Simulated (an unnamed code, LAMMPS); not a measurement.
# Localised basis functions on Zn2+ triflate in diglyme and dimethoxyethane and a fluorinated ether (TTE) at 300 K (108 atoms)

Wanted: errors and times of a linear-scaling basis for Zn2+ triflate in diglyme and dimethoxyethane and a fluorinated ether (TTE) at 300 K (108 atoms). A setting counts as converged where the r.m.s. difference of forces stays under 1 % of the r.m.s. force.

Main program and level: unnamed code; Kohn-Sham DFT, PBE+D4, PAW (set soft_2), plane waves.

## 1. The structure

The cell holds 108 atoms: 26 C, 15 O, 42 H, 22 F, 2 S and 1 Zn. Cell: a = 11.049 Å, b = 11.049 Å, c = 11.049 Å, α = 90.0°, β = 90.0°, γ = 90.0°. 1 diglyme, 2 dimethoxyethane, 2 a fluorinated ether (TTE), 1 Zn2+, 2 triflate placed at random, at 1.41 g/cm³; overlaps pushed apart, then 10 ps at 550 K with divalent ions of Li, Roberts, Chakravorty and Merz (J. Chem. Theory Comput. 9, 2733 (2013)); MMFF94 bonds, angles, torsions, charges and radii (Halgren, J. Comput. Chem. 17, 490 (1996)) in harmonic and 12-6 forms; charges of ions scaled by 0.8. Snapshot after 30 ps at 300 K and fixed volume.

Limits known from the start: The network of contacts between molecules at the start is that of the classical potential that made the cell, and needn't be the one that DFT or experiment would give. The density was typed from a rule of thumb and may lie off the real one at this temperature. Only the Γ point is sampled, in a cell whose shortest periodic width is 11 Å.

## 2. The classical run that made the cell

A classical potential supplies the starting structure, since it reaches far longer times than DFT.

This step: classical MD, divalent ions of Li, Roberts, Chakravorty and Merz (J. Chem. Theory Comput. 9, 2733 (2013)); MMFF94 bonds, angles, torsions, charges and radii (Halgren, J. Comput. Chem. 17, 490 (1996)) in harmonic and 12-6 forms; charges of ions scaled by 0.8 (LAMMPS 22 Jul 2025 - Update 4).

File in.lmp:

```
# Zn2+ triflate in diglyme and dimethoxyethane and a fluorinated ether (TTE)
units real
atom_style full
boundary p p p
bond_style harmonic
angle_style harmonic
dihedral_style opls
improper_style harmonic
special_bonds lj 0 0 0.5 coul 0 0 0.75
read_data data.lmp
neigh_modify delay 0 every 1 check yes one 4000
comm_modify cutoff 12.0
timestep 0.5
thermo_style custom step time temp pe press density
thermo_modify norm yes
# push overlapping molecules apart
pair_style soft 2.6
pair_coeff * * 0.0
variable a equal ramp(1,60)
fix ad all adapt 1 pair soft a * * v_a
velocity all create 550 33853 mom yes dist gaussian
fix lim all nve/limit 0.03
fix lan all langevin 550 550 50 33854 zero yes
thermo 1000
run 3000 post no
unfix ad
pair_style lj/cut/coul/long 9.0
pair_modify mix arithmetic tail yes
pair_coeff 1 1 0.0678 3.3680   # C
pair_coeff 2 2 0.0763 3.0430   # O
pair_coeff 3 3 0.0216 2.5400   # H
pair_coeff 4 4 0.0801 2.5590   # F
pair_coeff 5 5 0.0763 3.0960   # O
pair_coeff 6 6 0.2681 3.4180   # S
# [... 19 lines left out ...]
compute msd all msd com yes
thermo 7500
fix md all nvt temp 300 300 100
run 30000 post no
print "== T300: mean square displacement over the hold $(c_msd[4]:%.2f) A^2"
unfix md
uncompute msd
write_dump all custom T300.dump id type xs ys zs modify sort id
```

Command:

```
lmp -in in.lmp -log none -nocite
```

Numbers of over 12 decimals in the logs are rounded to 6 here.

The program printed:

```text
LAMMPS (22 Jul 2025 - Update 4)
Reading data file ...
  orthogonal box = (0 0 0) to (11.0489 11.0489 11.0489)
  108 atoms
  orthogonal box = (0 0 0) to (11.0489 11.0489 11.0489)
  100 bonds
  177 angles
  162 dihedrals
WARNING: Bond/angle/dihedral extent > half of periodic box length
   Step          Time           Temp          PotEng         Press         Density
         0   0              550            0.8094565     -8063.1687      1.4060001
      1000   500            511.32566      2.2749076      12847.133      1.4060001
      2000   1000           539.34349      2.2396476      25978.98       1.4060001
[... 46 lines left out ...]
Loop for 5000 steps with 108 atoms
WARNING: Bond/angle/dihedral extent > half of periodic box length
   Step          Time           Temp          PotEng         Press         Density
[... 2 lines left out ...]
     30000   29000          274.88763      1.5475062     -8075.7884      1.4060001
     37500   36500          286.27322      1.5889172     -8002.2251      1.4060001
     45000   44000          295.3879       1.6351542     -5262.1838      1.4060001
     47000   46000          262.48006      1.6903944     -1826.355       1.4060001
WARNING: Bond/angle/dihedral extent > half of periodic box length
Loop for 30000 steps with 108 atoms
== T300: mean square displacement over the hold 4.29 A^2
```

The input also reads data.lmp (atoms, bonds and types; not printed here).

## 3. Plane-wave single point

The first run uses the default basis; a harder plane-wave run follows as the reference for the support functions.

File input.yaml:

```yaml
crystal:
  lattice:
    - [11.0489, 0.0, 0.0]
    - [0.0, 11.0489, 0.0]
    - [0.0, 0.0, 11.0489]
  atoms:
    - { symbol: C, position: [0.82891, 0.47181, 0.7583] }
    - { symbol: O, position: [0.90508, 0.46949, 0.86863] }
    - { symbol: C, position: [0.90433, 0.57835, 0.93083] }
    - { symbol: C, position: [0.96921, 0.67802, 0.85447] }
    - { symbol: O, position: [0.98017, 0.79367, 0.91056] }
    - { symbol: C, position: [0.02261, 0.88585, 0.83328] }
    - { symbol: C, position: [0.00366, 0.001, 0.90628] }
    - { symbol: O, position: [0.07136, 0.10273, 0.85648] }
    - { symbol: C, position: [0.04057, 0.21019, 0.91765] }
    - { symbol: H, position: [0.83347, 0.38583, 0.71557] }
    - { symbol: H, position: [0.74051, 0.49822, 0.77613] }
    - { symbol: H, position: [0.86825, 0.52519, 0.68157] }
    - { symbol: H, position: [0.95773, 0.56706, 0.01557] }
    - { symbol: H, position: [0.81264, 0.61452, 0.95215] }
    - { symbol: H, position: [0.05961, 0.65076, 0.81841] }
    - { symbol: H, position: [0.91622, 0.6877, 0.77497] }
    - { symbol: H, position: [0.95091, 0.88625, 0.75711] }
    - { symbol: H, position: [0.11032, 0.86703, 0.79994] }
    - { symbol: H, position: [0.90579, 0.01463, 0.89234] }
    - { symbol: H, position: [0.02371, 0.99815, 0.01017] }
    - { symbol: H, position: [0.06482, 0.20952, 0.01607] }
    - { symbol: H, position: [0.10943, 0.26575, 0.87756] }
    - { symbol: H, position: [0.94792, 0.24377, 0.89211] }
    - { symbol: F, position: [0.02187, 0.51922, 0.32501] }
    - { symbol: C, position: [0.08909, 0.52191, 0.43484] }
    - { symbol: F, position: [0.02279, 0.59299, 0.51573] }
    - { symbol: C, position: [0.10054, 0.40048, 0.48722] }
    - { symbol: F, position: [0.15333, 0.32797, 0.40592] }
    - { symbol: F, position: [0.16818, 0.38894, 0.59017] }
    - { symbol: O, position: [0.99063, 0.34055, 0.50933] }
    - { symbol: C, position: [0.01805, 0.22617, 0.56652] }
    - { symbol: C, position: [0.90902, 0.13772, 0.57339] }
    - { symbol: F, position: [0.82387, 0.18716, 0.65003] }
    - { symbol: F, position: [0.94636, 0.02883, 0.61803] }
    - { symbol: C, position: [0.86755, 0.11222, 0.43765] }
    - { symbol: F, position: [0.96144, 0.07477, 0.37105] }
    - { symbol: F, position: [0.83452, 0.21726, 0.38301] }
    - { symbol: H, position: [0.17735, 0.5667, 0.43182] }
    - { symbol: H, position: [0.04842, 0.25561, 0.65334] }
    - { symbol: H, position: [0.08519, 0.17513, 0.51888] }
    - { symbol: H, position: [0.79079, 0.04611, 0.42726] }
    - { symbol: F, position: [0.34912, 0.84607, 0.59246] }
    - { symbol: C, position: [0.47069, 0.86453, 0.62177] }
    - { symbol: F, position: [0.47872, 0.86735, 0.74853] }
    - { symbol: C, position: [0.55339, 0.76382, 0.56871] }
    - { symbol: F, position: [0.67707, 0.77707, 0.58979] }
    - { symbol: F, position: [0.51787, 0.65217, 0.60083] }
    - { symbol: O, position: [0.54938, 0.77048, 0.43554] }
    - { symbol: C, position: [0.58916, 0.65938, 0.38486] }
    - { symbol: C, position: [0.73327, 0.63742, 0.38707] }
    - { symbol: F, position: [0.76352, 0.53398, 0.32249] }
    - { symbol: F, position: [0.77555, 0.60756, 0.50199] }
    - { symbol: C, position: [0.80284, 0.74542, 0.34136] }
    - { symbol: F, position: [0.78969, 0.84612, 0.41408] }
    - { symbol: F, position: [0.77892, 0.7749, 0.22323] }
    - { symbol: H, position: [0.49888, 0.95159, 0.5817] }
    - { symbol: H, position: [0.56336, 0.65722, 0.29361] }
    - { symbol: H, position: [0.54547, 0.57745, 0.41797] }
    - { symbol: H, position: [0.90154, 0.71933, 0.34165] }
    - { symbol: C, position: [0.69527, 0.98336, 0.1281] }
    - { symbol: O, position: [0.5767, 0.02671, 0.15361] }
    - { symbol: C, position: [0.49928, 0.92396, 0.15682] }
    - { symbol: C, position: [0.39083, 0.96426, 0.22731] }
    - { symbol: O, position: [0.35977, 0.09369, 0.20177] }
    - { symbol: C, position: [0.24006, 0.11859, 0.23214] }
    - { symbol: H, position: [0.74823, 0.05874, 0.0956] }
    - { symbol: H, position: [0.69308, 0.91468, 0.0615] }
    - { symbol: H, position: [0.73354, 0.95805, 0.21379] }
    - { symbol: H, position: [0.5426, 0.84733, 0.20705] }
    - { symbol: H, position: [0.47835, 0.8925, 0.06275] }
    - { symbol: H, position: [0.31508, 0.90493, 0.20846] }
    - { symbol: H, position: [0.41696, 0.96883, 0.32007] }
    - { symbol: H, position: [0.22612, 0.09156, 0.32097] }
    - { symbol: H, position: [0.22467, 0.21398, 0.21867] }
    - { symbol: H, position: [0.17692, 0.07403, 0.172] }
    - { symbol: C, position: [0.73439, 0.31794, 0.1841] }
    - { symbol: O, position: [0.64287, 0.25883, 0.12137] }
    - { symbol: C, position: [0.65737, 0.27498, 0.99105] }
    [... 24 atom lines left out ...]
    - { symbol: O, position: [0.51769, 0.50083, 0.10733] }
    - { symbol: C, position: [0.29261, 0.51483, 0.0261] }
    - { symbol: F, position: [0.17529, 0.49337, 0.05302] }
    - { symbol: F, position: [0.31094, 0.45682, 0.91178] }
    - { symbol: F, position: [0.3077, 0.63126, 0.00274] }
    - { symbol: Zn, position: [0.49114, 0.19227, 0.16588] }
kpoints:
  mp_grid: { grid: [1, 1, 1] }
hamiltonian:
  xc: pbe
  dispersion: d4
scf:
  occupations: { method: fixed }
output:
  forces: true
  stress: true
  populations: intrinsic
  dos:
    method: { smearing: { sigma: 0.1 } }
    de: 0.1
    projected: { site_lists: { C: [C], F: [F], H: [H], O: [O], S: [S] } }
  eigenvalues: true
  write_density: true
  write_potential: true
  volumetric_format: npy
  elf: true
```

Command:

```
dft run input.yaml --threads 4 --pin off --max-ram 15872MiB --backend cpu --events-out ev --progress --plain --runs-dir out
```

The program printed:

```text
Engine: dft, aarch64-unknown-linux-gnu
Pseudopotentials: kind: paw
Pseudopotential: C, paw, valence charge 4, recommended cutoff 420 eV (normal), C.paw
Pseudopotential: O, paw, valence charge 6, recommended cutoff 420 eV (normal), O.paw
Pseudopotential: H, paw, valence charge 1, recommended cutoff 420 eV (normal), H.paw
Pseudopotential: F, paw, valence charge 7, recommended cutoff 420 eV (normal), F.paw
Pseudopotential: S, paw, valence charge 6, recommended cutoff 420 eV (normal), S.paw
Pseudopotential: Zn, paw, valence charge 12, recommended cutoff 420 eV (normal), Zn.paw
[... 5 lines on functional and potentials left out ...]
Crystal: 108 atoms, lattice volume = 1348.830 Å³
Basis set: ecut = 420 eV, 26193 PW (Γ), exchange–correlation on 150×150×150 points (8 copies of the dense FFT grid, shifted against one another)
Bands: 315, of which v1, the nominal top of the filled ones, is band 207 counted from 1 (206 counted from 0)
Symmetry: 1 space group operations
Space group: P1 (ITA 1), of the structure as read, at distance tolerance 1.1e-4 Å
k-points: 1
[... 13 lines on functional and potentials left out ...]
Initial density: superposition of atomic densities (neutral atoms: chi_scale 0, normalization atom), corrected by the library's trained network
Initial wavefunctions: pseudopotential atomic-orbital guess
Functional: x = pbe(κ = 0.804, μ = 0.219515), c = pbe(β = 0.066725)
SCF iter   1: F=—  HF=-38591.125391 eV  |F-HF|=—  |Δ(HF+E_count)|=         —  Δρ=5.41e-3  dr2=4.59e-1  ethr=1.77e-3  ⟨swp⟩=4.0  Hψ=1155  notcnv=0  defer=102
preconditioner: auto → Resta (q_TF=auto, 2.241 Å⁻¹)  ε∞=2.4  [insulator: Δε(μ)=5.056 eV  Ē_g=16.793 eV  n_scr=250 (ndim 8)  ℏωp=20.1 eV  f_vac=0.354  ε∞_Penn≈2.4]
SCF iter   2: F=—  HF=-38591.015085 eV  |F-HF|=—  |Δ(HF+E_count)|=   1.10e-1  Δρ=2.73e-3  dr2=1.21e-1  ethr=1.11e-4  ⟨swp⟩=3.0  Hψ=572  notcnv=0  defer=106
SCF iter   3: F=—  HF=-38591.000273 eV  |F-HF|=—  |Δ(HF+E_count)|=   1.48e-2  Δρ=1.56e-3  dr2=4.36e-2  ethr=2.93e-5  ⟨swp⟩=3.0  Hψ=400  notcnv=0  defer=106
SCF iter   4: F=—  HF=-38590.988833 eV  |F-HF|=—  |Δ(HF+E_count)|=   1.14e-2  Δρ=5.08e-4  dr2=5.63e-3  ethr=1.05e-5  ⟨swp⟩=2.0  Hψ=538  notcnv=0  defer=106
SCF iter   5: F=—  HF=-38590.987281 eV  |F-HF|=—  |Δ(HF+E_count)|=   1.55e-3  Δρ=3.17e-4  dr2=1.37e-3  ethr=1.36e-6  ⟨swp⟩=3.0  Hψ=400  notcnv=0  defer=106
SCF iter   6: F=—  HF=-38590.986914 eV  |F-HF|=—  |Δ(HF+E_count)|=   3.67e-4  Δρ=1.11e-4  dr2=1.68e-4  ethr=3.31e-7  ⟨swp⟩=2.0  Hψ=399  notcnv=0  defer=106
SCF iter   7: F=—  HF=-38590.986899 eV  |F-HF|=—  |Δ(HF+E_count)|=   1.56e-5  Δρ=4.02e-5  dr2=2.19e-5  ethr=4.07e-8  ⟨swp⟩=2.0  Hψ=399  notcnv=0  defer=104
SCF iter   8: F=—  HF=-38590.985207 eV  |F-HF|=—  |Δ(HF+E_count)|=   1.69e-3  Δρ=2.17e-5  dr2=5.77e-6  ethr=5.30e-9  ⟨swp⟩=2.0  Hψ=516  notcnv=0  defer=103
SCF iter   9: F=—  HF=-38590.985207 eV  |F-HF|=—  |Δ(HF+E_count)|=   5.21e-7  Δρ=5.86e-6  dr2=5.34e-7  ethr=1.39e-9  ⟨swp⟩=3.0  Hψ=399  notcnv=0  defer=104
SCF iter  10: F=-38590.985207 eV  HF=-38590.985207 eV  |F-HF|=3.00e-8  |Δ(HF+E_count)|=   6.33e-8  Δρ=2.52e-6  dr2=9.09e-8  ethr=2.42e-11  ⟨swp⟩=21.0  Hψ=2907  notcnv=0
SCF 1 converged in 10 iterations: F = -38590.985207 eV  dr2 = 9.09e-8
  greatest PAW one-centre occupation: 0.993 electrons in one spin orbital (limit 2), on the Zn atom at site 107 (counted from 0), in its partial waves of l = 2
WARN: The input density's exchange-correlation potential varies sharply where the density is thin. Do not read a vacuum level from v_tot or v_xc, or from such a field of the output density. On a cell that repeats whose density bears no net charge and no dipole along the vacuum's axis use v_es (v_loc + v_h of the components); [...]
SCF converged after 10 iterations
Free energy (F): -38590.985207 eV
Harris-Foulkes:  -38590.985207 eV  (|F-HF|=3.00e-8)
Internal energy: -38590.985207 eV  (E = F + TS)
E sigma→0 (E₀):  -38590.985207 eV
Fermi energy:    -0.318791 eV
--- Per-component energies (eV) ---
  E_band       = -3971.028566
  E_kinetic    = 10476.450541
  E_local      = -51527.891585  (includes V_loc(G=0)·N_el)
  E_nonlocal   = 3780.318003
  E_hartree    = 20904.879646
  E_xc         = -4800.277573
  E_vxc        = -5897.526144  (∫ρ·V_xc dr)
  E_paw        = -12423.549971  (= ΣΔE_a)
  E_vpaw       = -2612.156406  (= ΣTr[D̂ρ^β])
  E_aug_tail   = 0.023643  (compensation charges beyond the density's cutoff)
  E_ewald      = -4995.552267
  E_disp       = -5.385644  (pairwise vdW)
  E_smearing   = -0.000000  (= −TS)
  E_closure    = 0.000000  (closes the sum)
  Σ components = -38590.985207   (vs F -38590.985207, Δ=0.00e0)
--- Forces (eV/Å), atoms counted from 1 ---
  atom   1  C      3.15025407     0.35477561    -0.41090301
  atom   2  O     -1.02480505    -0.76624981    -1.46537577
  atom   3  C      1.17480284     2.02126116     0.56697479
  atom   4  C      0.85172299     0.03689854     0.05629453
  atom   5  O     -0.11550026    -1.09640004     1.43465095
  atom   6  C     -2.92718367    -0.24835708    -0.18525031
  atom   7  C      0.50811099     1.00734594     0.47040400
  atom   8  O     -0.92389829    -2.00751951     0.59141110
  atom   9  C      0.48378460     0.30565670    -0.47155213
  atom  10  H     -0.19727194    -1.43806239     0.20632934
  atom  11  H     -2.06894207     0.67111636     0.57348869
  atom  12  H     -0.17330309     0.33326708     0.91353335
  atom  13  H     -0.48898124    -0.19347262    -0.24660704
  atom  14  H      0.10687448    -0.35288984     0.06385722
[...]
atom 107  F      0.09450484     0.62647526     0.43243714
  atom 108  Zn     0.98557826    -0.28996005     0.43753873
  max |Σ_I F_I| component: 1.89e-4 eV/Å
--- Stress (GPa, compression-positive) ---
        2.883199       0.167414      -0.398221
        0.167415       2.338642      -0.505791
       -0.398221      -0.505791       1.235614
  P = ⅓ Tr σ = 2.1525 GPa (21.525 kbar)
--- Band table (eV) ---
  k-point 0: bands = ["-28.0847", "-27.8170", "-27.3094", "-27.3032", [... 299 levels ...], "10.1720", "10.2242", "10.2544", "10.2956", "10.3728", "10.3998", "10.4606", "10.4947", "10.4956", "10.5256", "10.5922", "10.6153"]
--- intrinsic populations: 108 sites ---
  site symbol       q [e]
     0      C      4.3575
     1      O      6.3882
     2      C      4.1160
[...]
107     Zn     10.4415
  spilling = 0.000000 (of n_electrons = 414.000000)
```

It took 23 s on 4 threads of Arm Neoverse V1, shared host; peak memory 1.6 GiB.

Reading the cycles: dr2 is the Hartree energy of the density residual (eV), the measure of convergence; HF is the Harris–Foulkes estimate of the energy, which meets the free energy F at convergence.

The program notes that the exchange-correlation potential is rough where the density is thin.

Read from the output:

```
free energy                                      : -38590.9852 eV
free energy per atom                             : -357.3239 eV/atom
SCF cycles                                       : 10
pressure                                         : 2.152 GPa
r.m.s. force component                           : 1.013 eV/Å
longest force                                    : 4.849 eV/Å
Fermi energy                                     : -0.3188 eV
gap (highest filled to lowest empty level) : 4.514 eV
```

The r.m.s. force component of 1.0 eV/Å sets the scale for the differences below.

## 4. Plane waves at 750 eV (750 eV)

A harder cutoff gives the support functions a reference with less basis error.

input.yaml, the sections that differ from step 3:

```yaml
output:
  forces: true
  eigenvalues: true
basis:
  ecutwfc: "750 eV"
# crystal, kpoints, hamiltonian, scf: as in step 3
```

The program printed:

```text
[...]
Crystal: 108 atoms, lattice volume = 1348.830 Å³
Basis set: ecut = 750 eV, 62741 PW (Γ), exchange–correlation on 200×200×200 points (8 copies of the dense FFT grid, shifted against one another)
Bands: 315, of which v1, the nominal top of the filled ones, is band 207 counted from 1 (206 counted from 0)
Symmetry: 1 space group operations
[...]
k-points: 1
[...]
SCF iter   1: F=—  HF=-38591.644078 eV  |F-HF|=—  |Δ(HF+E_count)|=         —  Δρ=5.49e-3  dr2=4.64e-1  ethr=1.77e-3  ⟨swp⟩=4.0  Hψ=1311  notcnv=0  defer=101
[...]
SCF iter   3: F=—  HF=-38591.523537 eV  |F-HF|=—  |Δ(HF+E_count)|=   1.58e-2  Δρ=1.50e-3  dr2=4.18e-2  ethr=2.90e-5  ⟨swp⟩=3.0  Hψ=401  notcnv=0  defer=31
automatic band count: iteration 3 solves 240 bands in place of 315: the levels show a gap, and the empty bands left out lie too high to hold charge; the band table lists the bands solved (type scf.n_extra_bands for more)
SCF iter   4: F=—  HF=-38591.512446 eV  |F-HF|=—  |Δ(HF+E_count)|=   1.11e-2  Δρ=5.27e-4  dr2=5.82e-3  ethr=1.01e-5  ⟨swp⟩=3.0  Hψ=464  notcnv=0  defer=31
SCF iter   5: F=—  HF=-38591.510835 eV  |F-HF|=—  |Δ(HF+E_count)|=   1.61e-3  Δρ=3.03e-4  dr2=1.27e-3  ethr=1.41e-6  ⟨swp⟩=3.0  Hψ=400  notcnv=0  defer=31
[...]
SCF iter   9: F=—  HF=-38591.508404 eV  |F-HF|=—  |Δ(HF+E_count)|=   1.00e-6  Δρ=5.39e-6  dr2=4.23e-7  ethr=1.68e-9  ⟨swp⟩=3.0  Hψ=419  notcnv=0  defer=29
SCF iter  10: F=-38591.508404 eV  HF=-38591.508404 eV  |F-HF|=2.70e-8  |Δ(HF+E_count)|=   5.67e-8  Δρ=2.53e-6  dr2=8.35e-8  ethr=2.42e-11  ⟨swp⟩=16.0  Hψ=1362  notcnv=0
SCF 1 converged in 10 iterations: F = -38591.508404 eV  dr2 = 8.35e-8
[...]
SCF converged after 10 iterations
Free energy (F): -38591.508404 eV
[...]
Internal energy: -38591.508404 eV  (E = F + TS)
E sigma→0 (E₀):  -38591.508404 eV
Fermi energy:    -0.319970 eV
[...]
Σ components = -38591.508404   (vs F -38591.508404, Δ=0.00e0)
--- Forces (eV/Å), atoms counted from 1 ---
  atom   1  C      3.14493231     0.35327665    -0.42043075
  atom   2  O     -1.02401913    -0.76604823    -1.46275681
  atom   3  C      1.17060651     2.02023951     0.57709813
  atom   4  C      0.85559221     0.03936936     0.04375334
[...]
atom 108  Zn     0.98663318    -0.29247747     0.43891278
  max |Σ_I F_I| component: 1.82e-4 eV/Å
--- Band table (eV) ---
[...]
```

Run time: 25 s. Hardware: 4 threads; peak memory 3.2 GiB.

Forces differ from the reference by 5.4 meV/Å r.m.s., 0.53 % of their size, within a tolerance of 1 %; the energy by -4.8 meV/atom.

(Part 1 of 4 ends here.)

[Logs are printed without paths, hosts, clocks, repeated set-up lines and the standing remarks that a program may print on its own settings, such as how far it seeks lower states.]

[Hosts, paths, dates, database ids (printed as entryN), source tags and the programs' standing remarks are cut or masked in the printed files.]

[The MMFF94 radii named for the starting cell were scaled by 0.96; in molecules described by MMFF94, hydrogen bound to N, O or S took a small fixed 12-6 site in their place.]
